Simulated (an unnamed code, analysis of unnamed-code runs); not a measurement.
# The vacancy V_Br (site 2) in Li6MgBr8 (Fm-3m) at charge 0

One charge state (0) of a vacancy in Li6MgBr8 (Fm-3m), run in a cell of 60 host atoms with 1 Br taken out.

Program: the unnamed code. Level of theory: plane-wave PAW DFT, PBEsol; relaxation and single points of a defect supercell. Results are calculated unless marked as measured.

## (1) Starting point

The cell holds 59 atoms: 24 Li, 4 Mg and 31 Br. Its edges and angles: a = 10.847 Å, b = 10.847 Å, c = 10.847 Å, α = 90.0°, β = 90.0°, γ = 90.0°. It derives from Li6MgBr8 (space group Fm-3m). Nearest the centre at fractional (0.250, 0.250, 0.750): Li21 at 2.71 Å, Li2 at 2.71 Å, Li13 at 2.71 Å, Li7 at 2.71 Å, Li17 at 2.71 Å, Li9 at 2.71 Å, Br54 at 3.84 Å, Br53 at 3.84 Å.

Screening for the image-charge correction: ε∞ = 3.52, ε0 = 11.03, from a response run on this crystal (DFPT, PBEsol) at that run's own cell.

The cell's shortest repeat is 10.8 Å.

The run is spin-polarised, with the moment locked to 1 μB.

## (2) Geometry, PBEsol

Random displacements of about 0.08 Å break the site symmetry at the start, so that the relaxation can reach a distorted minimum if there is one. Forces are taken at the zone centre alone. The electron count is odd, so at least one spin is unpaired; this run locks the moment at 1 μB.

Contents of q0_M1.relax_smeared/input.yaml:

```yaml
crystal:
  lattice:
    - [10.84714592, 0.0, 0.0]
    - [0.0, 10.84714592, 0.0]
    - [0.0, 0.0, 10.84714592]
  atoms:
    - { symbol: Li, position: [0.25, 0.0, 0.25] }
    - { symbol: Li, position: [0.25, 0.5, 0.75] }
    - { symbol: Li, position: [0.75, 0.0, 0.75] }
    - { symbol: Li, position: [0.75, 0.5, 0.25] }
    - { symbol: Li, position: [0.0, 0.25, 0.25] }
    - { symbol: Li, position: [0.0, 0.75, 0.75] }
    - { symbol: Li, position: [0.5, 0.25, 0.75] }
    - { symbol: Li, position: [0.5, 0.75, 0.25] }
    - { symbol: Li, position: [0.0, 0.25, 0.75] }
    - { symbol: Li, position: [0.0, 0.75, 0.25] }
    - { symbol: Li, position: [0.5, 0.25, 0.25] }
    - { symbol: Li, position: [0.5, 0.75, 0.75] }
    - { symbol: Li, position: [0.25, 0.0, 0.75] }
    - { symbol: Li, position: [0.25, 0.5, 0.25] }
    - { symbol: Li, position: [0.75, 0.0, 0.25] }
    - { symbol: Li, position: [0.75, 0.5, 0.75] }
    - { symbol: Li, position: [0.25, 0.25, 0.0] }
    - { symbol: Li, position: [0.25, 0.75, 0.5] }
    - { symbol: Li, position: [0.75, 0.25, 0.5] }
    - { symbol: Li, position: [0.75, 0.75, 0.0] }
    - { symbol: Li, position: [0.25, 0.25, 0.5] }
    - { symbol: Li, position: [0.25, 0.75, 0.0] }
    - { symbol: Li, position: [0.75, 0.25, 0.0] }
    - { symbol: Li, position: [0.75, 0.75, 0.5] }
    - { symbol: Mg, position: [0.0, 0.0, 0.0] }
    - { symbol: Mg, position: [0.0, 0.5, 0.5] }
    - { symbol: Mg, position: [0.5, 0.0, 0.5] }
    - { symbol: Mg, position: [0.5, 0.5, 0.0] }
    - { symbol: Br, position: [0.25, 0.25, 0.25] }
    - { symbol: Br, position: [0.25, 0.75, 0.75] }
    - { symbol: Br, position: [0.75, 0.25, 0.75] }
    - { symbol: Br, position: [0.75, 0.75, 0.25] }
    - { symbol: Br, position: [0.25, 0.25, 0.75] }
    - { symbol: Br, position: [0.25, 0.75, 0.25] }
    - { symbol: Br, position: [0.75, 0.25, 0.25] }
    - { symbol: Br, position: [0.75, 0.75, 0.75] }
    - { symbol: Br, position: [0.0, 0.24494824, 0.0] }
    - { symbol: Br, position: [0.0, 0.74494824, 0.5] }
    - { symbol: Br, position: [0.5, 0.24494824, 0.5] }
    - { symbol: Br, position: [0.5, 0.74494824, 0.0] }
    - { symbol: Br, position: [0.25505176, 0.0, 0.5] }
    - { symbol: Br, position: [0.25505176, 0.5, 0.0] }
    - { symbol: Br, position: [0.75505176, 0.0, 0.0] }
    - { symbol: Br, position: [0.75505176, 0.5, 0.5] }
    - { symbol: Br, position: [0.24494824, 0.0, 0.0] }
    - { symbol: Br, position: [0.24494824, 0.5, 0.5] }
    - { symbol: Br, position: [0.74494824, 0.0, 0.5] }
    - { symbol: Br, position: [0.74494824, 0.5, 0.0] }
    - { symbol: Br, position: [0.0, 0.0, 0.75505176] }
    - { symbol: Br, position: [0.0, 0.5, 0.25505176] }
    - { symbol: Br, position: [0.5, 0.0, 0.25505176] }
    - { symbol: Br, position: [0.5, 0.5, 0.75505176] }
    - { symbol: Br, position: [0.0, 0.0, 0.24494824] }
    - { symbol: Br, position: [0.0, 0.5, 0.74494824] }
    - { symbol: Br, position: [0.5, 0.0, 0.74494824] }
    - { symbol: Br, position: [0.5, 0.5, 0.24494824] }
    - { symbol: Br, position: [0.0, 0.25505176, 0.5] }
    - { symbol: Br, position: [0.0, 0.75505176, 0.0] }
    - { symbol: Br, position: [0.5, 0.25505176, 0.0] }
    - { symbol: Br, position: [0.5, 0.75505176, 0.5] }
  supercell: [1, 1, 1]
  defects: [{ vacancy: 32 }]
basis:
  ecutwfc: 420
  xc_grid: 2
hamiltonian:
  xc: pbesol
kpoints:
  mp_grid: { grid: [1, 1, 1] }
magnetization:
  spin_polarized: true
  initial_magnetization: 1
  spin_locking: { lock_magnetization: hard }
scf:
  occupations: { method: fermi_dirac, width: 0.01 }
  max_iter: 100
output:
  forces: true
  charged_corrections: { epsilon: 3.52, static_epsilon: 11.03 }
relax:
  f_tol: 0.01
  max_steps: 80
  random_displacement: { amplitude: 0.08, seed: 8 }
checkpoint:
  write: "../q0_M1.relax_smeared.run"
  compress: false
  write_wavefunctions: true
  write_every: 100000
```

Launch:

```bash
$ dft run input.yaml --threads 4 --pin off --max-ram 7536MiB --backend cpu --events-out ev --progress --plain --runs-dir out
```

Numbers of over 12 decimals in the logs are rounded to 6 here.

The log of the run:

```text
[... repeated set-up lines and file paths are left out, and long positions are rounded to six places ...]
Engine: dft, x86_64-unknown-linux-gnu
Pseudopotentials: kind: paw
Pseudopotential: Li, paw, valence charge 3, recommended cutoff 420 eV (normal), Li.paw
Pseudopotential: Mg, paw, valence charge 10, recommended cutoff 420 eV (normal), Mg.paw
Pseudopotential: Br, paw, valence charge 7, recommended cutoff 420 eV (normal), Br.paw
Functional definition: PBEsol
  exchange = pbesol_x
  correlation = pbesol_c
Crystal: 59 atoms, lattice volume = 1276.281 Å³
Basis set: ecut = 420 eV, 24885 PW (Γ), exchange–correlation on 150×150×150 points (8 copies of the dense FFT grid, shifted against one another)
Bands: 224, of which v1, the nominal top of the filled ones, is band 165 counted from 1 (164 counted from 0)
Symmetry: 1 space group operations
k-points: 1
Non-local potential: Li, projectors of the file, l = 0: 3, l = 1: 2, l = 2: 1
Non-local potential: Mg, projectors of the file, l = 0: 3, l = 1: 2, l = 2: 1
Non-local potential: Br, projectors of the file, l = 0: 2, l = 1: 2, l = 2: 2
PAW form: soft (Blöchl's): semilocal exchange-correlation on the pseudo side does not see the compensation charge
PAW frozen core: Mg, regenerated for the run's functional, and the local potential with it (the file was generated under x = pbe(κ = 0.804, μ = 0.219515), c = pbe(β = 0.066725))
PAW frozen core: Br, regenerated for the run's functional, and the local potential with it (the file was generated under x = pbe(κ = 0.804, μ = 0.219515), c = pbe(β = 0.066725))
PAW one-centre angular grid: Li, 110 points (default); XC on 64 Gauss nodes
PAW one-centre angular grid: Mg, 110 points (default); XC on 64 Gauss nodes
PAW one-centre angular grid: Br, 110 points (default); XC on 64 Gauss nodes
Initial density: superposition of atomic densities (chi_scale 0.1, normalization cell, long waves kept (reshape's long-wave potential 0.19 eV rms))
Starting moments: Σ|m| = 1 μB on 59 of 59 sites
Initial wavefunctions: pseudopotential atomic-orbital guess
Functional: x = pbesol(κ = 0.804, μ = 0.123457), c = pbesol(β = 0.046)
SCF iter   1: F=—  HF=-97445.927874 eV  |F-HF|=—  |Δ(HF+E_count)|=         —  Δρ=1.82e-2 (↑1.67e-2 ↓1.82e-2)  dr2=2.24e1  dr2_m=3.92e-2  M=1.000 μB ∫|m|=1.006 μB  β_m=0.30  ethr=3.10e-3  ⟨swp⟩=7.0  Hψ=2042  notcnv=0  defer=94
preconditioner: auto → Resta (q_TF=auto, 2.177 Å⁻¹)  ε∞=3.7  [insulator: Δε(μ)=1.176 eV  Ē_g=8.578 eV  σ=0.010 eV  W_gap=1.00  n_scr=250 (ndim 8)  ℏωp=14.2 eV  f_vac=0.002  D(μ)=0.00/eV (n_scr^D=0)  ε∞_Penn≈3.7]
spin=Collinear: Resta preconditioning applied to the charge; magnetization (m = ρ↑ − ρ↓) channel mixes plain (no charge-response kernel on spin).
SCF iter   2: F=—  HF=-97441.706678 eV  |F-HF|=—  |Δ(HF+E_count)|=    4.22e0  Δρ=1.23e-2 (↑1.12e-2 ↓1.23e-2)  dr2=9.52e0  dr2_m=2.11e-2  M=1.000 μB ∫|m|=1.010 μB  β_m=0.57  ethr=3.10e-3  ⟨swp⟩=3.0  Hψ=846  notcnv=0  defer=108
SCF iter   3: F=—  HF=-97438.874188 eV  |F-HF|=—  |Δ(HF+E_count)|=    2.83e0  Δρ=2.22e-3 (↑2.09e-3 ↓2.22e-3)  dr2=3.40e-1  dr2_m=4.52e-4  M=1.000 μB ∫|m|=1.029 μB  β_m=0.79  ethr=2.89e-3  ⟨swp⟩=4.0  Hψ=693  notcnv=0  defer=108
SCF iter   4: F=—  HF=-97438.818378 eV  |F-HF|=—  |Δ(HF+E_count)|=   5.58e-2  Δρ=3.74e-4 (↑3.56e-4 ↓3.74e-4)  dr2=1.25e-2  dr2_m=1.16e-5  M=1.000 μB ∫|m|=1.035 μB  β_m=0.89  ethr=1.03e-4  ⟨swp⟩=3.0  Hψ=864  notcnv=0  defer=108
SCF iter   5: F=—  HF=-97438.826032 eV  |F-HF|=—  |Δ(HF+E_count)|=   7.65e-3  Δρ=9.92e-5 (↑9.57e-5 ↓9.92e-5)  dr2=1.31e-3  dr2_m=1.25e-6  M=1.000 μB ∫|m|=1.035 μB  β_m=0.95  ethr=3.79e-6  ⟨swp⟩=3.5  Hψ=555  notcnv=0  defer=108
SCF iter   6: F=—  HF=-97438.825421 eV  |F-HF|=—  |Δ(HF+E_count)|=   6.11e-4  Δρ=3.23e-5 (↑3.23e-5 ↓3.17e-5)  dr2=9.06e-5  dr2_m=3.86e-8  M=1.000 μB ∫|m|=1.035 μB  β_m=0.97  ethr=3.98e-7  ⟨swp⟩=2.5  Hψ=680  notcnv=0  defer=108
SCF iter   7: F=—  HF=-97438.825513 eV  |F-HF|=—  |Δ(HF+E_count)|=   9.15e-5  Δρ=8.80e-6 (↑8.56e-6 ↓8.80e-6)  dr2=9.17e-6  dr2_m=5.45e-9  M=1.000 μB ∫|m|=1.035 μB  β_m=0.98  ethr=2.76e-8  ⟨swp⟩=2.0  Hψ=672  notcnv=0  defer=108
SCF iter   8: F=-97438.825525 eV  HF=-97438.825524 eV  |F-HF|=6.38e-7  |Δ(HF+E_count)|=   1.14e-5  Δρ=2.26e-6 (↑2.26e-6 ↓2.26e-6)  dr2=3.88e-7  dr2_m=4.55e-10  M=1.000 μB ∫|m|=1.035 μB  ethr=7.60e-10  ⟨swp⟩=4.0  Hψ=1295  notcnv=0
SCF 1 converged in 8 iterations: F = -97438.825525 eV  dr2 = 3.88e-7
  greatest PAW one-centre occupation: 1.000 electrons in one spin orbital (limit 2), on the Mg atom at site 24 (counted from 0), in its partial waves of l = 0
relax step   1: F+E_penalty+E_count = -97438.82552467 eV  Δ(F+E_penalty+E_count) = +0.000e0 eV  max|allowed force component| = 5.236e-1 eV/Å  Δτ_max = 0.0000 Å  (8 SCF iters, dr2 threshold 2.50e-6 eV, accepted)
[... the SCF cycles and remarks between the steps are left out from here to the last step ...]
relax step   2: F+E_penalty+E_count = -97439.04569418 eV  Δ(F+E_penalty+E_count) = -2.202e-1 eV  max|allowed force component| = 2.810e-1 eV/Å  Δτ_max = 0.1918 Å  (5 SCF iters, dr2 threshold 1.71e-5 eV, accepted)
relax step   3: F+E_penalty+E_count = -97439.29060098 eV  Δ(F+E_penalty+E_count) = -2.449e-1 eV  max|allowed force component| = 1.667e-2 eV/Å  Δτ_max = 0.1371 Å  (6 SCF iters, dr2 threshold 4.93e-6 eV, accepted)
SCF iter   1: F=—  HF=-97439.294150 eV  |F-HF|=—  |Δ(HF+E_count)|=         —  Δρ=3.78e-4 (↑3.29e-4 ↓3.78e-4)  dr2=5.10e-3  dr2_m=1.73e-5  M=1.000 μB ∫|m|=1.038 μB  β_m=0.30  ethr=1.24e-5  ⟨swp⟩=6.0  Hψ=1281  notcnv=0  defer=108
SCF iter   2: F=—  HF=-97439.293718 eV  |F-HF|=—  |Δ(HF+E_count)|=   4.32e-4  Δρ=2.67e-4 (↑2.31e-4 ↓2.67e-4)  dr2=2.49e-3  dr2_m=9.32e-6  M=1.000 μB ∫|m|=1.038 μB  β_m=0.65  ethr=1.55e-6  ⟨swp⟩=1.5  Hψ=518  notcnv=0  defer=108
SCF iter   3: F=—  HF=-97439.293384 eV  |F-HF|=—  |Δ(HF+E_count)|=   3.35e-4  Δρ=2.29e-5 (↑2.13e-5 ↓2.29e-5)  dr2=3.14e-5  dr2_m=3.93e-8  M=1.000 μB ∫|m|=1.038 μB  β_m=0.81  ethr=7.58e-7  ⟨swp⟩=2.0  Hψ=634  notcnv=0  defer=108
SCF iter   4: F=—  HF=-97439.292308 eV  |F-HF|=—  |Δ(HF+E_count)|=   1.08e-3  Δρ=5.52e-6 (↑5.16e-6 ↓5.52e-6)  dr2=1.13e-6  dr2_m=1.02e-8  M=1.000 μB ∫|m|=1.038 μB  β_m=0.90  ethr=9.55e-9  ⟨swp⟩=2.0  Hψ=590  notcnv=0  defer=108
iter 5 did not close the SCF: its close was put off for a magnetic moment that had not settled (scf_convergence_deferred on its scf_iter line)
SCF iter   5: F=-97439.292309 eV  HF=-97439.292309 eV  |F-HF|=3.15e-8  |Δ(HF+E_count)|=   8.43e-7  Δρ=1.08e-6 (↑9.06e-7 ↓1.08e-6)  dr2=4.34e-8  dr2_m=9.54e-10  M=1.000 μB ∫|m|=1.038 μB  β_m=0.95  ethr=3.04e-11  ⟨swp⟩=4.5  Hψ=1388  notcnv=0
SCF iter   6: F=-97439.292309 eV  HF=-97439.292309 eV  |F-HF|=2.47e-10  |Δ(HF+E_count)|=   3.93e-8  Δρ=1.99e-7 (↑1.99e-7 ↓1.99e-7)  dr2=2.84e-9  dr2_m=9.93e-12  M=1.000 μB ∫|m|=1.038 μB  ethr=1.32e-11  ⟨swp⟩=1.0  Hψ=1125  notcnv=0
SCF 4 converged in 6 iterations: F = -97439.292309 eV  dr2 = 2.84e-9
relax step   4: F+E_penalty+E_count = -97439.29230924 eV  Δ(F+E_penalty+E_count) = -1.708e-3 eV  max|allowed force component| = 1.919e-3 eV/Å  Δτ_max = 0.0226 Å  (6 SCF iters, accepted)
NSCF: frozen V_eff on 1 k-points
the band table was solved once a step of the walk had ended and its energy, with any forces and stress, was formed, with the checks that follow a solve (2350 applications of the Hamiltonian). They found nothing against the state; [...]
SCF converged after 6 iterations
Stability checked in part: among states of this total moment the steps that led to this state did not find it unstable. No probe was made; neither looks for a lower state of another moment (fixed_total_moment; see scf.lower_state_search)
Magnetization: 1.0000 μB (165.0000 up, 164.0000 down)
Absolute magnetization: 1.0396 μB (∫|ρ↑−ρ↓|, with the PAW one-centre terms)
Spin contamination: 0.0015 ħ² per cell (⟨S²⟩ above its minimum at these occupations)
Per-site moments (μB) at R_I (Å): [(0.00237443, 1.116271), (0.022376, 1.110890), (0.00237278, 1.116047), [... 56 left out ...]
Free energy (F): -97439.292309 eV
Harris-Foulkes:  -97439.292309 eV  (|F-HF|=2.47e-10)
Internal energy: -97439.292309 eV  (E = F + TS)
E sigma→0 (E₀):  -97439.292309 eV
Fermi energy:    6.103620 (↑ 6.321723, ↓ 4.356656) eV
--- Per-component energies (eV) ---
  E_band       = -4019.887423
  E_kinetic    = 4986.632797
  E_local      = -17341.965658  (includes V_loc(G=0)·N_el)
  E_nonlocal   = 1779.674435
  E_hartree    = 5518.600911
  E_xc         = -8500.799345
  E_vxc        = -3729.005945  (∫ρ·V_xc dr)
  E_paw        = -69884.373513  (= ΣΔE_a)
  E_vpaw       = -752.426128  (= ΣTr[D̂ρ^β])
  E_aug_tail   = 0.000348  (compensation charges beyond the density's cutoff)
  E_ewald      = -14000.158113
  E_core_change = 3.095829  (= ΣΔE_core)
  E_smearing   = -0.000000  (= −TS)
  E_closure    = 0.000000  (closes the sum)
  Σ components = -97439.292309   (vs F -97439.292309, Δ=0.00e0)
--- Forces (eV/Å), atoms counted from 1 ---
  atom   1  Li     0.00035222     0.00080132     0.00024632
  atom   2  Li    -0.00026514     0.00104774     0.00072725
  [... 4 atoms left out ...]
  atom   7  Li    -0.00145175     0.00060788     0.00055901
  [... 1 atom left out ...]
  atom   9  Li    -0.00187183     0.00025879    -0.00016673
  [... 3 atoms left out ...]
  atom  13  Li    -0.00054383     0.00061543    -0.00017729
  [... 3 atoms left out ...]
  atom  17  Li    -0.00025334    -0.00005523    -0.00087984
  [... 3 atoms left out ...]
  atom  21  Li     0.00074046    -0.00023535    -0.00037314
  [... 22 atoms left out ...]
  atom  44  Br    -0.00030014     0.00033401     0.00054939
  [... 6 atoms left out ...]
  atom  51  Br    -0.00067264     0.00018892     0.00005827
  [... 1 atom left out ...]
  atom  53  Br     0.00006369    -0.00032808     0.00010061
  atom  54  Br     0.00020603     0.00012183    -0.00001133
  [... 5 atoms left out ...]
  max |Σ_I F_I| component: 4.71e-5 eV/Å
--- Band table (eV) ---
  k-point 0 ↑: bands = ["-71.5381", "-71.5380", "-71.5380", "-71.5378", [... 216 left out ...] "10.7394", "10.7395", "10.9350", "10.9738"]
  k-point 0 ↓: bands = ["-71.5380", "-71.5379", "-71.5379", "-71.5377", [... 216 left out ...] "10.7506", "10.7507", "10.9465", "10.9815"]
--- Relaxed structure (4 steps of the walk, 4 accepted, 0 SCFs on fresh bases) ---
  F+E_penalty+E_count = -97439.29230924 eV   max|allowed force component| = 1.919e-3 eV/Å
  atoms:
    - { symbol: Li, position: [0.249120, 0.001161, 0.249679] }
    - { symbol: Li, position: [0.249321, 0.499406, 0.749589] }
    [... 4 atoms left out ...]
    - { symbol: Li, position: [0.498631, 0.250502, 0.749660] }
    [... 1 atom left out ...]
    - { symbol: Li, position: [0.000586, 0.250586, 0.749721] }
    [... 3 atoms left out ...]
    - { symbol: Li, position: [0.249324, 0.001364, 0.749709] }
    [... 3 atoms left out ...]
    - { symbol: Li, position: [0.249202, 0.250648, -0.001074] }
    [... 3 atoms left out ...]
    - { symbol: Li, position: [0.249065, 0.250634, 0.500748] }
    [... 22 atoms left out ...]
    - { symbol: Br, position: [0.244653, 0.002351, -0.002062] }
    [... 6 atoms left out ...]
    - { symbol: Br, position: [0.497582, 0.498837, 0.754239] }
    [... 1 atom left out ...]
    - { symbol: Br, position: [0.000981, 0.498905, 0.745110] }
    - { symbol: Br, position: [0.497497, 0.002319, 0.745133] }
    [... 5 atoms left out ...]
```

It took 39 s on 4 threads of Intel Xeon Platinum 8259CL at 2.50GHz (Skylake/Cascade Lake), shared host; peak memory 1.9 GiB.

Relaxation path:

```
step  energy less that of the first step (eV)  largest force component (eV/Å)
   1                                   0.0000                          0.5236
   2                                  -0.2202                          0.2810
   3                                  -0.4651                          0.0167
   4                                  -0.4668                          0.0019
```

The atoms that moved most (Å, from the sites as typed, ahead of the random displacement, the mean shift of all atoms taken out):

| atom | dx | dy | dz | length |
| --- | --- | --- | --- | --- |
| Br38 | -0.020 | 0.006 | 0.019 | 0.028 |
| Br48 | 0.019 | 0.019 | -0.006 | 0.028 |
| Br44 | 0.005 | 0.019 | -0.019 | 0.027 |
| Br40 | -0.006 | 0.019 | 0.019 | 0.027 |
| Br58 | -0.019 | -0.005 | -0.019 | 0.027 |
| Br53 | 0.019 | -0.019 | 0.005 | 0.027 |
| Br41 | -0.005 | -0.018 | -0.019 | 0.027 |
| Br36 | 0.019 | 0.006 | -0.019 | 0.027 |

The largest force component ends at 0.0019 eV/Å, within the tolerance of 0.01 eV/Å. The energy fell by 0.47 eV, counted from the randomly displaced start.

Neighbours of the ideal centre at the end:

| atom | distance (Å) |
| --- | --- |
| Li7 | 2.697 |
| Li13 | 2.697 |
| Li17 | 2.700 |
| Li21 | 2.704 |
| Li2 | 2.705 |
| Li9 | 2.705 |
| Br54 | 3.798 |
| Br58 | 3.800 |
| Br44 | 3.802 |
| Br38 | 3.804 |
| Br40 | 3.806 |
| Br51 | 3.808 |
| Br48 | 3.810 |
| Br41 | 3.811 |
| Br36 | 3.813 |
| Br45 | 3.817 |

(Continued in part 2 of 2.)

[Logs are printed without paths, hosts, clocks, repeated set-up lines and the standing remarks that a program may print on its own settings, such as how far it seeks lower states.]

[Hosts, paths, dates, database ids (printed as entryN), source tags and the programs' standing remarks are cut or masked in the printed files.]

[A defect's name tells the site on which it was built; relaxed atoms can leave that site.]

[For some hosts the program warned that the k-mesh of the response run may be too coarse for force constants and the static dielectric constant; such warnings are not shown here.]
